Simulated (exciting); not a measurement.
Consider MgBr2, space group P-3m1.

```
Br Mg
1.0
     3.81000    0.00000    0.00000
    -1.90500    3.29956    0.00000
     0.00000    0.00000    6.26000
Br Mg
2 1
Direct
  0.66667 0.33333 0.75000
  0.33333 0.66667 0.25000
  0.00000 0.00000 0.00000
```

Absorber: atom 1, with nearest neighbours 3 Mg at 2.70 Å (site symmetry 3m). Method: exciting, all-electron LAPW+lo, LDA, exchange and screened direct term (singlet BSE), 5×5×2 shifted k points, 28 conduction bands, |G+q| up to 3 bohr⁻¹, full RPA screening with nempty = 55, Lorentzian half width 1.26 eV.

The database entry behind the starting cell has ideal inner coordinates that were not refined, so it need not match the best structure at ambient conditions.

**Question.** What does the Br K spectrum look like, and is there a bound core exciton?

Bound core exciton? Yes on this mesh: the first bright state (over 5 % of the brightest) lies at -0.73 eV from the Kohn–Sham onset and at -1.55 eV from the lowest bare transition of its own mesh. Maxima (height): 0.0 eV (0.99), 2.4 eV (1.00) and 13.2 eV (0.54).

Energy from the Kohn–Sham onset, core level to the lowest empty state found on the meshes used; Im ε in relative units:

| E (eV) | Im ε |
| --- | --- |
| -11.0 | 0.03 |
| -10.5 | 0.03 |
| -10.0 | 0.03 |
| -9.5 | 0.04 |
| -9.0 | 0.04 |
| -8.5 | 0.04 |
| -8.0 | 0.05 |
| -7.5 | 0.05 |
| -7.0 | 0.06 |
| -6.5 | 0.06 |
| -6.0 | 0.07 |
| -5.5 | 0.08 |
| -5.0 | 0.10 |
| -4.5 | 0.12 |
| -4.0 | 0.14 |
| -3.5 | 0.17 |
| -3.0 | 0.22 |
| -2.5 | 0.29 |
| -2.0 | 0.39 |
| -1.5 | 0.54 |
| -1.0 | 0.75 |
| -0.5 | 0.93 |
| 0.0 | 0.99 |
| 0.5 | 0.98 |
| 1.0 | 0.96 |
| 1.5 | 0.97 |
| 2.0 | 0.99 |
| 2.5 | 1.00 |
| 3.0 | 0.99 |
| 3.5 | 0.97 |
| 4.0 | 0.95 |
| 4.5 | 0.91 |
| 5.0 | 0.87 |
| 5.5 | 0.80 |
| 6.0 | 0.71 |
| 6.5 | 0.63 |
| 7.0 | 0.57 |
| 7.5 | 0.53 |
| 8.0 | 0.51 |
| 8.5 | 0.51 |
| 9.0 | 0.51 |
| 9.5 | 0.50 |
| 10.0 | 0.49 |
| 10.5 | 0.48 |
| 11.0 | 0.48 |
| 11.5 | 0.48 |
| 12.0 | 0.50 |
| 12.5 | 0.52 |
| 13.0 | 0.54 |
| 13.5 | 0.53 |
| 14.0 | 0.52 |
| 14.5 | 0.50 |
| 15.0 | 0.48 |
| 15.5 | 0.46 |
| 16.0 | 0.45 |
| 16.5 | 0.44 |
| 17.0 | 0.43 |
| 17.5 | 0.42 |
| 18.0 | 0.40 |
| 18.5 | 0.39 |

Binding energies aren't converged on 50 k points, and fine structure above the first lines is partly noise of the mesh. The kernel cutoff is low for a compact core orbital, so the effect of exchange is a lower bound. The zero comes from the unshifted 5×5×2 ground-state mesh; it is exact only where the band minimum lies on that mesh. The structure is a published determination, not relaxed.

Wall times in the study that this comes from, which may hold more runs than are used here (exciting, LDA, LAPW, MgBr2, 3 atoms, k-mesh 5×5×2), all on 4 MPI ranks of Arm Neoverse V1, shared host:

| run | empty bands | runs | wall time |
| --- | --- | --- | --- |
| SCF | – | 2 | 20 s each |
| core-level BSE | 28 | 1 | 12 min |

Each time is that of one step. Some steps read the files of earlier runs, which need not all be listed here.

[Banner, clock and machine lines of the logs are left out without a mark of their own.]

[Logs are printed without paths, hosts, clocks, repeated set-up lines and the standing remarks that a program may print on its own settings, such as how far it seeks lower states.]

[Hosts, paths, dates, database ids (printed as entryN), source tags and the programs' standing remarks are cut or masked in the printed files.]
